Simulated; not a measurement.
## A scaling study of G0W0 on SrC2 (C2/c)

Wanted: scaling of time and memory of G0W0 for SrC2 (C2/c), at one physical accuracy.

Calculated with an electronic-structure code; G0W0 on LDA, plane waves, PAW.

### Step 1. Set-up

Symmetry: C2/c, No. 15, monoclinic system. The conventional cell has a = 7.045 Å, b = 4.468 Å, c = 7.684 Å, α = 90.00°, β = 107.22°, γ = 90.00°. Nearest to Sr lie 10 C at 2.75 to 3.30 Å. C has 1 C at 1.25 Å and 5 Sr at 2.75 to 3.30 Å nearest. Farther neighbours are not listed.

Geometry: measured cell, ions relaxed with LDA. The runs that relaxed it are not among those shown. The default PAW set here is soft_2. Its files were made with PBE.

### Step 2. 6 atoms (1×1×1 cells), 4×4×2 mesh

G0W0 replaces the xc potential by the self-energy, built once from these orbitals. Only a window of levels is corrected, while the sums run over the empty bands that the input names.

Contents of input.yaml:

```yaml
crystal:
  lattice:
    - [3.52275, -2.23405, 0.0]
    - [3.52275, 2.23405, 0.0]
    - [-2.2746643701, 0.0, 7.3391832627]
  atoms:
    - { symbol: Sr, position: [0.816395337, 0.183604663, 0.25] }
    - { symbol: Sr, position: [0.183604663, 0.816395337, 0.75] }
    - { symbol: C, position: [0.1291512384, 0.420579887, 0.0567686309] }
    - { symbol: C, position: [0.579420113, 0.8708487616, 0.4432313691] }
    - { symbol: C, position: [0.8708487616, 0.579420113, 0.9432313691] }
    - { symbol: C, position: [0.420579887, 0.1291512384, 0.5567686309] }
kpoints:
  mp_grid: { grid: [4, 4, 2] }
hamiltonian:
  xc: lda
scf:
  occupations: { method: fixed }
gw:
  n_empty_bands: 121
  ecut_chi: 60.0
  qp_bands: [v1, c1]
  qp_kpoints: band_edges
  screening: { model: contour_deformation }
```

Started as:

```bash
> dft run input.yaml --threads 16 --pin off --max-ram 36864MiB --backend cpu --events-out ev --progress --plain --runs-dir out
```

Numbers of over 12 decimals in the logs are rounded to 6 here.

What it wrote:

```text
Engine: dft, aarch64-unknown-linux-gnu
Pseudopotentials: kind: paw
Pseudopotential: Sr, paw, valence charge 10, recommended cutoff 420 eV (normal), Sr.paw
Pseudopotential: C, paw, valence charge 4, recommended cutoff 420 eV (normal), C.paw
Functional definition: SPW92
  exchange = slater_x
  correlation = pw_c
Crystal: 6 atoms, lattice volume = 115.519 Å³
Basis set: ecut = 420 eV, 2225 PW (Γ)
Bands: 24, of which v1, the nominal top of the filled ones, is band 18 counted from 1 (17 counted from 0)
Symmetry: 4 space group operations
Space group: C2/c (ITA 15), of the structure as read, at distance tolerance 4.9e-5 Å
k-points: 14 of 32
Non-local potential: Sr, projectors of the file, l = 0: 3, l = 1: 2, l = 2: 2
Non-local potential: C, projectors of the file, l = 0: 2, l = 1: 2, l = 2: 1
PAW form: soft (Blöchl's): semilocal exchange-correlation on the pseudo side does not see the compensation charge
PAW frozen core: Sr, regenerated for the run's functional, and the local potential with it (the file was generated under x = pbe(κ = 0.804, μ = 0.219515), c = pbe(β = 0.066725))
PAW frozen core: C, regenerated for the run's functional, and the local potential with it (the file was generated under x = pbe(κ = 0.804, μ = 0.219515), c = pbe(β = 0.066725))
PAW one-centre angular grid: Sr, 110 points (default); XC on 64 Gauss nodes
PAW one-centre angular grid: C, 110 points (default); XC on 64 Gauss nodes
Initial density: superposition of atomic densities (neutral atoms: chi_scale 0, normalization atom), corrected by the library's trained network
Initial wavefunctions: pseudopotential atomic-orbital guess
Functional: x = slater, c = lda
SCF iter   1: F=—  HF=-7859.857937 eV  |F-HF|=—  |Δ(HF+E_count)|=         —  Δρ=6.48e-3  dr2=4.92e-2  ethr=1.77e-3  ⟨swp⟩=5.2  Hψ=1563  notcnv=0  defer=45
preconditioner: auto → Resta (q_TF=auto, 2.246 Å⁻¹)  ε∞=3.3  [insulator: Δε(μ)=1.988 eV  Ē_g=13.007 eV  n_scr=26 (ndim 8)  ℏωp=19.5 eV  f_vac=0.000  ε∞_Penn≈3.3]
SCF iter   2: F=—  HF=-7859.843316 eV  |F-HF|=—  |Δ(HF+E_count)|=   1.46e-2  Δρ=2.95e-3  dr2=7.30e-3  ethr=1.37e-4  ⟨swp⟩=2.8  Hψ=596  notcnv=0  defer=56
SCF iter   3: F=—  HF=-7859.841226 eV  |F-HF|=—  |Δ(HF+E_count)|=   2.09e-3  Δρ=6.75e-4  dr2=3.64e-4  ethr=2.03e-5  ⟨swp⟩=2.6  Hψ=461  notcnv=0  defer=56
SCF iter   4: F=—  HF=-7859.841175 eV  |F-HF|=—  |Δ(HF+E_count)|=   5.10e-5  Δρ=8.84e-5  dr2=1.12e-5  ethr=1.01e-6  ⟨swp⟩=2.1  Hψ=535  notcnv=0  defer=56
SCF iter   5: F=—  HF=-7859.841177 eV  |F-HF|=—  |Δ(HF+E_count)|=   1.75e-6  Δρ=2.48e-5  dr2=7.59e-7  ethr=3.12e-8  ⟨swp⟩=2.6  Hψ=515  notcnv=0  defer=52
SCF iter   6: F=-7859.841177 eV  HF=-7859.841177 eV  |F-HF|=2.12e-9  |Δ(HF+E_count)|=   2.19e-7  Δρ=5.57e-6  dr2=4.00e-8  ethr=2.78e-10  ⟨swp⟩=13.1  Hψ=2035  notcnv=0
SCF 1 converged in 6 iterations: F = -7859.841177 eV  dr2 = 4.00e-8
[...]
NSCF: frozen V_eff on 14 k-points
G₀W₀ screening: q 1/14
[... further progress lines ...]
NSCF: frozen V_eff on 1 k-points
NSCF: frozen V_eff on 1 k-points
[...]
SCF converged after 6 iterations
Free energy (F): -7859.841177 eV
Harris-Foulkes:  -7859.841177 eV  (|F-HF|=2.12e-9)
Internal energy: -7859.841177 eV  (E = F + TS)
E sigma→0 (E₀):  -7859.841177 eV
Fermi energy:    3.978695 eV
--- Per-component energies (eV) ---
  E_band       = -234.409075
  E_kinetic    = 834.435599
  E_local      = -1837.401053  (includes V_loc(G=0)·N_el)
  E_nonlocal   = 529.009060
  E_hartree    = 454.118182
  E_xc         = -528.833121
  E_vxc        = -554.019667  (∫ρ·V_xc dr)
  E_paw        = -5559.453927  (= ΣΔE_a)
  E_vpaw       = -114.672219  (= ΣTr[D̂ρ^β])
  E_aug_tail   = 0.000029  (compensation charges beyond the density's cutoff)
  E_ewald      = -1752.555546
  E_core_change = 0.839601  (= ΣΔE_core)
  E_smearing   = -0.000000  (= −TS)
  E_closure    = -0.000000  (closes the sum)
  Σ components = -7859.841177   (vs F -7859.841177, Δ=0.00e0)
--- Band table (eV; the first three rows and the last of 14) ---
  k-point 0: bands = [... 14 lower, 3.0585, 3.1521, 3.5277, 3.7216, 7.2774, 8.1241, 8.3002, 8.8187, ... 2 higher]
  k-point 1: bands = [... 14 lower, 3.1330, 3.1330, 3.7796, 3.7796, 7.7982, 7.7982, 8.5206, 8.5206, ... 2 higher]
  k-point 2: bands = [... 14 lower, 2.9231, 3.2059, 3.5898, 3.8957, 7.8262, 8.1758, 8.7488, 8.8545, ... 2 higher]
  k-point 13: bands = [... 14 lower, 2.8177, 2.8177, 3.6671, 3.6671, 7.3424, 7.3424, 9.7391, 9.7391, ... 2 higher]
--- G₀W₀: contour deformation, 6 samples at zero and on the imaginary axis and 1 off it, 32 q-points, 121 empty bands' worth ---
  eigenvalues of the whole cell's RPA ε∞ on this k-mesh (on a slab, of 1 + 4πα/V) = 3.3275, 3.5536, 3.6193; static W/v taken at q = 0 is 0.286073
  bands read: the sum over 139 bands ends inside a degenerate multiplet in 3 slots, whose members it reads at an even weight; the widest, k=1: bands 139 to 140 (counted from 1) at 1/2 each
  gw.qp_kpoints: band_edges: 14 of 14 stored k-points solved, in 1 pass; an edge of the gap read off the rows below is read off those points alone
    ik  band        ε_KS         Σx   Σc(E_QP)       V_xc       Z   E_QP_lin       E_QP  E_QP is
     0    18      3.7216   -18.8088     3.4509   -14.7963  0.7544     3.1543     3.1601  root
     0    19      7.2774    -6.2661    -3.6154   -11.2895  0.8049     8.7128     8.6854  root
     1    18      3.7796   -18.4192     2.9310   -14.9482  0.7597     3.2349     3.2397  root
     1    19      7.7982    -6.4373    -3.6385   -11.4380  0.8001     9.1882     9.1602  root
     2    18      3.8957   -19.1048     3.4402   -15.1269  0.7548     3.3528     3.3579  root
     2    19      7.8262    -6.1205    -3.6896   -11.1641  0.8043     9.2078     9.1801  root
     3    18      3.7872   -18.6933     3.1630   -14.9839  0.7570     3.2358     3.2409  root
     3    19      7.2610    -5.8996    -3.5618   -10.7363  0.8094     8.5576     8.5358  root
     4    18      3.9428   -19.0907     3.3595   -15.2012  0.7557     3.4081     3.4129  root
     4    19      7.5451    -6.0858    -3.5771   -10.9441  0.8055     8.8505     8.8264  root
     5    18      3.8713   -19.1963     3.5045   -15.1328  0.7553     3.3067     3.3123  root
     5    19      6.8239    -5.7191    -3.4352   -10.3591  0.8140     8.0465     8.0288  root
     6    18      3.7200   -18.8606     3.3569   -14.9426  0.7549     3.1532     3.1589  root
     6    19      7.3432    -6.3703    -3.5068   -11.1748  0.8024     8.6646     8.6409  root
[...]
11    19      8.1124    -6.4309    -3.7391   -11.5374  0.7989     9.5096     9.4798  root
    12    18      3.6761   -19.0574     3.5398   -14.9144  0.7540     3.0661     3.0729  root
    12    19      6.0571    -5.6628    -3.2880   -10.1290  0.8137     7.2506     7.2353  root
    13    18      3.6671   -19.0071     3.4513   -14.9742  0.7538     3.0792     3.0855  root
    13    19      7.3424    -6.1954    -3.5307   -11.0173  0.8040     8.6569     8.6336  root
```

It took 5.3 s on 16 threads of Arm Neoverse V2, shared host; peak memory 1 GiB.

The column dr2 measures how far the density is from self-consistency, as an energy; F and HF (Harris–Foulkes) agree once it is small.

Numbers from this step:

```
bands summed                                 : 139
RPA ε∞ on this mesh (eigenvalues)            : 3.328, 3.554, 3.619
plane waves in the screening matrix          : 123
q-points in the mesh                         : 32
G0W0 gap on the mesh                         : 3.773 eV
k of the valence top                         : 0.25, -0.25, 0
k of the conduction bottom                   : -0.5, -0.5, 0
starting gap on the mesh                     : 2.078 eV
Z at the valence top                         : 0.7547
Z at the conduction bottom                   : 0.8137
least direct G0W0 gap on the computed points : 4.162 eV
```

The gap on the mesh goes from 2.08 eV to 3.77 eV, a correction of +1.69 eV. Between the two edge states, bare exchange in place of the xc potential would open the gap by 8.44 eV, and correlation takes back 6.74 eV.

### Step 3. No symmetry, 4×4×2 mesh

Changes to input.yaml since step 2:

```diff
@@ -12,2 +12,3 @@
     - { symbol: C, position: [0.420579887, 0.1291512384, 0.5567686309] }
+  symmetry: { detect: false }
 kpoints:
```

What it wrote:

```text
[...]
Crystal: 6 atoms, lattice volume = 115.519 Å³
Basis set: ecut = 420 eV, 2225 PW (Γ)
Bands: 24, of which v1, the nominal top of the filled ones, is band 18 counted from 1 (17 counted from 0)
Symmetry: 1 space group operations
k-points: 20 of 32 (time reversal used)
[...]
3    19      7.2610    -5.8996    -3.5618   -10.7363  0.8094     8.5576     8.5358  root
[...]
18    18      3.6761   -19.0574     3.5398   -14.9144  0.7540     3.0661     3.0729  root
    18    19      6.0571    -5.6628    -3.2880   -10.1290  0.8137     7.2506     7.2353  root
    19    18      3.6671   -19.0071     3.4513   -14.9742  0.7538     3.0792     3.0855  root
    19    19      7.3424    -6.1954    -3.5307   -11.0173  0.8040     8.6569     8.6336  root
[key lines of the parts left out:]
SCF converged after 6 iterations
Free energy (F): -7859.841177 eV
Fermi energy:    3.978705 eV
```

The job ended after 12 s (16 threads; peak memory 1.8 GiB; 2.4 min of CPU time).

This step gave:

| Item | Value |
| --- | --- |
| bands summed | 139 |
| RPA ε∞ on this mesh (eigenvalues) | 3.328, 3.554, 3.619 |
| plane waves in the screening matrix | 123 |
| G0W0 gap on the mesh | 3.773 eV |
| k of the valence top | 0.25, -0.25, 0 |
| k of the conduction bottom | -0.5, -0.5, 0 |
| starting gap on the mesh | 2.078 eV |
| least direct G0W0 gap on the computed points | 4.162 eV |

Against the run with 4×4×2 mesh, 121 empty bands, screening to 60 eV, the gap moves by +0.000 eV.

### Step 4. 1 thread, 4×4×2 mesh

Changes to input.yaml since step 3:

```diff
@@ -12,3 +12,2 @@
     - { symbol: C, position: [0.420579887, 0.1291512384, 0.5567686309] }
-  symmetry: { detect: false }
 kpoints:
```

Started as:

```bash
> dft run input.yaml --threads 1 --pin off --max-ram 36864MiB --backend cpu --events-out ev --progress --plain --runs-dir out
```

What it wrote:

```text
[...]
Crystal: 6 atoms, lattice volume = 115.519 Å³
Basis set: ecut = 420 eV, 2225 PW (Γ)
Bands: 24, of which v1, the nominal top of the filled ones, is band 18 counted from 1 (17 counted from 0)
Symmetry: 4 space group operations
[...]
k-points: 14 of 32
[...]
3    19      7.2610    -5.8996    -3.5618   -10.7363  0.8094     8.5576     8.5358  root
[...]
12    18      3.6761   -19.0574     3.5398   -14.9144  0.7540     3.0661     3.0729  root
    12    19      6.0571    -5.6628    -3.2880   -10.1290  0.8137     7.2506     7.2353  root
    13    18      3.6671   -19.0071     3.4513   -14.9742  0.7538     3.0792     3.0855  root
    13    19      7.3424    -6.1954    -3.5307   -11.0173  0.8040     8.6569     8.6336  root
[key lines of the parts left out:]
SCF converged after 6 iterations
Free energy (F): -7859.841177 eV
Fermi energy:    3.978695 eV
```

Wall time 41 s (1 thread); peak memory 0.38 GiB.

(Unchanged from step 3.)

Against the run with 4×4×2 mesh, 121 empty bands, screening to 60 eV, the gap moves by +0.000 eV.

### Step 5. 2 threads, 4×4×2 mesh

input.yaml is that of step 4.

Started as:

```bash
> dft run input.yaml --threads 2 --pin off --max-ram 36864MiB --backend cpu --events-out ev --progress --plain --runs-dir out
```

What it wrote:

```text
[...]
Crystal: 6 atoms, lattice volume = 115.519 Å³
Basis set: ecut = 420 eV, 2225 PW (Γ)
Bands: 24, of which v1, the nominal top of the filled ones, is band 18 counted from 1 (17 counted from 0)
Symmetry: 4 space group operations
[...]
k-points: 14 of 32
[...]
3    19      7.2610    -5.8996    -3.5618   -10.7363  0.8094     8.5576     8.5358  root
[...]
12    18      3.6761   -19.0574     3.5398   -14.9144  0.7540     3.0661     3.0729  root
    12    19      6.0571    -5.6628    -3.2880   -10.1290  0.8137     7.2506     7.2353  root
    13    18      3.6671   -19.0071     3.4513   -14.9742  0.7538     3.0792     3.0855  root
    13    19      7.3424    -6.1954    -3.5307   -11.0173  0.8040     8.6569     8.6336  root
[key lines of the parts left out:]
SCF converged after 6 iterations
Free energy (F): -7859.841177 eV
Fermi energy:    3.978695 eV
```

Elapsed: 22 s, on 2 threads; peak memory 0.42 GiB; 43 s of CPU time.

(Unchanged from step 3.)

Against the run with 4×4×2 mesh, 121 empty bands, screening to 60 eV, the gap moves by +0.000 eV.

### Step 6. 4 threads, 4×4×2 mesh

input.yaml is that of step 5.

Started as:

```bash
> dft run input.yaml --threads 4 --pin off --max-ram 36864MiB --backend cpu --events-out ev --progress --plain --runs-dir out
```

What it wrote:

```text
[...]
Crystal: 6 atoms, lattice volume = 115.519 Å³
Basis set: ecut = 420 eV, 2225 PW (Γ)
Bands: 24, of which v1, the nominal top of the filled ones, is band 18 counted from 1 (17 counted from 0)
Symmetry: 4 space group operations
[...]
k-points: 14 of 32
[...]
3    19      7.2610    -5.8996    -3.5618   -10.7363  0.8094     8.5576     8.5358  root
[...]
12    18      3.6761   -19.0574     3.5398   -14.9144  0.7540     3.0661     3.0729  root
    12    19      6.0571    -5.6628    -3.2880   -10.1290  0.8137     7.2506     7.2353  root
    13    18      3.6671   -19.0071     3.4513   -14.9742  0.7538     3.0792     3.0855  root
    13    19      7.3424    -6.1954    -3.5307   -11.0173  0.8040     8.6569     8.6336  root
[key lines of the parts left out:]
SCF converged after 6 iterations
Free energy (F): -7859.841177 eV
Fermi energy:    3.978695 eV
```

Run time: 12 s. Hardware: 4 threads; peak memory 0.52 GiB.

(Unchanged from step 3.)

Against the run with 4×4×2 mesh, 121 empty bands, screening to 60 eV, the gap moves by +0.000 eV.

### Step 7. 8 threads, 4×4×2 mesh

input.yaml is that of step 6.

Started as:

```bash
> dft run input.yaml --threads 8 --pin off --max-ram 36864MiB --backend cpu --events-out ev --progress --plain --runs-dir out
```

What it wrote:

```text
[...]
Crystal: 6 atoms, lattice volume = 115.519 Å³
Basis set: ecut = 420 eV, 2225 PW (Γ)
Bands: 24, of which v1, the nominal top of the filled ones, is band 18 counted from 1 (17 counted from 0)
Symmetry: 4 space group operations
[...]
k-points: 14 of 32
[...]
3    19      7.2610    -5.8996    -3.5618   -10.7363  0.8094     8.5576     8.5358  root
[...]
12    18      3.6761   -19.0574     3.5398   -14.9144  0.7540     3.0661     3.0729  root
    12    19      6.0571    -5.6628    -3.2880   -10.1290  0.8137     7.2506     7.2353  root
    13    18      3.6671   -19.0071     3.4513   -14.9742  0.7538     3.0792     3.0855  root
    13    19      7.3424    -6.1954    -3.5307   -11.0173  0.8040     8.6569     8.6336  root
[key lines of the parts left out:]
SCF converged after 6 iterations
Free energy (F): -7859.841177 eV
Fermi energy:    3.978695 eV
```

Wall time 7.4 s (8 threads); peak memory 0.73 GiB.

(Unchanged from step 3.)

Against the run with 4×4×2 mesh, 121 empty bands, screening to 60 eV, the gap moves by +0.000 eV.

### Step 8. 12 atoms (2×1×1 cells), 2×4×2 mesh

Contents of input.yaml:

```yaml
crystal:
  lattice:
    - [7.0455, -4.4681, 0.0]
    - [3.52275, 2.23405, 0.0]
    - [-2.2746643701, 0.0, 7.3391832627]
  atoms:
    - { symbol: Sr, position: [0.4081976685, 0.183604663, 0.25] }
    - { symbol: Sr, position: [0.0918023315, 0.816395337, 0.75] }
    - { symbol: C, position: [0.0645756192, 0.420579887, 0.0567686309] }
    - { symbol: C, position: [0.2897100565, 0.8708487616, 0.4432313691] }
    - { symbol: C, position: [0.4354243808, 0.579420113, 0.9432313691] }
    - { symbol: C, position: [0.2102899435, 0.1291512384, 0.5567686309] }
    - { symbol: Sr, position: [0.9081976685, 0.183604663, 0.25] }
    - { symbol: Sr, position: [0.5918023315, 0.816395337, 0.75] }
    - { symbol: C, position: [0.5645756192, 0.420579887, 0.0567686309] }
    - { symbol: C, position: [0.7897100565, 0.8708487616, 0.4432313691] }
    - { symbol: C, position: [0.9354243808, 0.579420113, 0.9432313691] }
    - { symbol: C, position: [0.7102899435, 0.1291512384, 0.5567686309] }
kpoints:
  mp_grid: { grid: [2, 4, 2] }
hamiltonian:
  xc: lda
scf:
  occupations: { method: fixed }
gw:
  n_empty_bands: 242
  ecut_chi: 60.0
  qp_bands: [v1, c1]
  qp_kpoints: band_edges
  screening: { model: contour_deformation }
```

Started as:

```bash
> dft run input.yaml --threads 16 --pin off --max-ram 36864MiB --backend cpu --events-out ev --progress --plain --runs-dir out
```

What it wrote:

```text
[...]
Crystal: 12 atoms, lattice volume = 231.037 Å³
Basis set: ecut = 420 eV, 4479 PW (Γ)
Bands: 48, of which v1, the nominal top of the filled ones, is band 36 counted from 1 (35 counted from 0)
Symmetry: 4 space group operations
[...]
k-points: 12 of 16
[...]
3    37      7.2609    -5.8996    -3.5620   -10.7364  0.8094     8.5577     8.5357  root
[...]
10    36      3.7922   -19.1000     3.4717   -15.0713  0.7539     3.2296     3.2352  root
    10    37      7.3859    -6.2017    -3.5692   -11.0727  0.8029     8.7123     8.6876  root
    11    36      3.8225   -19.2039     3.4906   -15.1605  0.7539     3.2641     3.2697  root
    11    37      7.4958    -6.2302    -3.5908   -11.1361  0.8030     8.8362     8.8109  root
[key lines of the parts left out:]
SCF converged after 7 iterations
Free energy (F): -15719.682354 eV
Fermi energy:    3.978597 eV
```

Elapsed: 21 s, on 16 threads; peak memory 2.8 GiB.

Numbers from this step:

- bands summed: 278
- RPA ε∞ on this mesh (eigenvalues): 3.327, 3.554, 3.619
- plane waves in the screening matrix: 243
- G0W0 gap on the mesh: 3.773 eV
- k of the valence top: -0.5, 0.25, 0
- k of the conduction bottom: 0, -0.5, 0
- starting gap on the mesh: 2.078 eV
- least direct G0W0 gap on the computed points: 3.823 eV

The gap on the mesh goes from 2.08 eV to 3.77 eV, a correction of +1.69 eV. Between the two edge states, bare exchange in place of the xc potential would open the gap by 8.44 eV, and correlation takes back 6.74 eV.

(Continued in part 2 of 2.)

[Paths, hosts, dates, memory and timing lines, banners, echoed tables and standing remarks are left out of the program output.]

[Logs are printed without paths, hosts, clocks, repeated set-up lines and the standing remarks that a program may print on its own settings, such as how far it seeks lower states.]

[Runs of the session that timed out or met a known fault of the program may be left out.]

[Cells called generated may have been cut or substituted from an entry of the Crystallography Open Database or the Materials Project.]

[Hosts, paths, dates, database ids (printed as entryN), source tags and the programs' standing remarks are cut or masked in the printed files.]
